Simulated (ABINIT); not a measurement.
GaAs (F-43m), treated twice.

It takes space group F-43m (No. 216, cubic). Conventional cell: a = 5.654 Å, b = 5.654 Å, c = 5.654 Å, α = 90.00°, β = 90.00°, γ = 90.00°. Ga has 4 As at 2.45 Å nearest. Nearest to As lie 4 Ga at 2.45 Å. Farther neighbours are not listed.

```
Ga As
1.0
     0.00000    2.82685    2.82685
     2.82685    0.00000    2.82685
     2.82685    2.82685    0.00000
Ga As
1 1
Direct
  0.00000 0.00000 0.00000
  0.25000 0.25000 0.25000
```

The cell and positions come from the Crystallography Open Database and are kept as given unless a step says otherwise.

The first (ABINIT, G0W0 on PBE, norm-conserving files, 4×4×4 mesh, 77 bands, screening to 130.6 eV, Godby-Needs plasmon pole) moved the gap on the mesh from 0.51 eV to 1.16 eV.

Question: What gap does the second give (ABINIT, evGW on PBE, norm-conserving files, 4×4×4 mesh, 77 bands, screening to 130.6 eV, Godby-Needs plasmon pole, carried to self-consistency)?

1.30 eV, that is +0.13 eV from the first. Updating W too weakens the screening and widens the gap further.

The 4×4×4 mesh is coarse for this cell, which bears on the long-range parts of exchange and screening.

The RPA ε∞ on this mesh reaches over 25; with a narrow direct gap a coarse mesh can overstate it, and the correction is then too small.

Measured cost of this study's runs, whether or not they are used above (ABINIT, PBE, GaAs, 2 atoms, cutoff 45 Ha), all on 4 MPI ranks of Arm Neoverse V1, shared host:

| run | k-mesh | bands | screening cutoff | frequencies | runs | wall time |
| --- | --- | --- | --- | --- | --- | --- |
| SCF | 6×6×6 | – | – | – | 1 | 25 s |
| states at fixed density | 4×4×4 | 83 | – | – | 1 | 19 s |
| screening | 4×4×4 | 77 | 4.8 Ha | plasmon pole | 1 | 31 s |
| G0W0 self-energy | 4×4×4 | 77 | 4.8 Ha | plasmon pole | 1 | 5.5 s |
| screening, one cycle | 4×4×4 | 77 | 4.8 Ha | plasmon pole | 4 | 7.6 to 26 s each |
| evGW self-energy, one cycle | 4×4×4 | 77 | 4.8 Ha | plasmon pole | 2 | 47 s each |

Each time is that of one step. Some steps read the files of earlier runs, which need not all be listed here.

[Paths, hosts, dates, memory and timing lines, banners, echoed tables and standing remarks are left out of the program output.]

[Logs are printed without paths, hosts, clocks, repeated set-up lines and the standing remarks that a program may print on its own settings, such as how far it seeks lower states.]

[Runs of the session that timed out or met a known fault of the program may be left out.]

[Hosts, paths, dates, database ids (printed as entryN), source tags and the programs' standing remarks are cut or masked in the printed files.]

[G0W0 gaps are taken among the corrected bands and points alone; a level outside them can change the order at an edge.]

[Where the unnamed code stands beside ABINIT at settings called matched, ABINIT's density can come from a denser mesh and the files from another edition; pairs whose starting gaps differed by over 0.03 eV were left out, so agreement reads better than it is.]
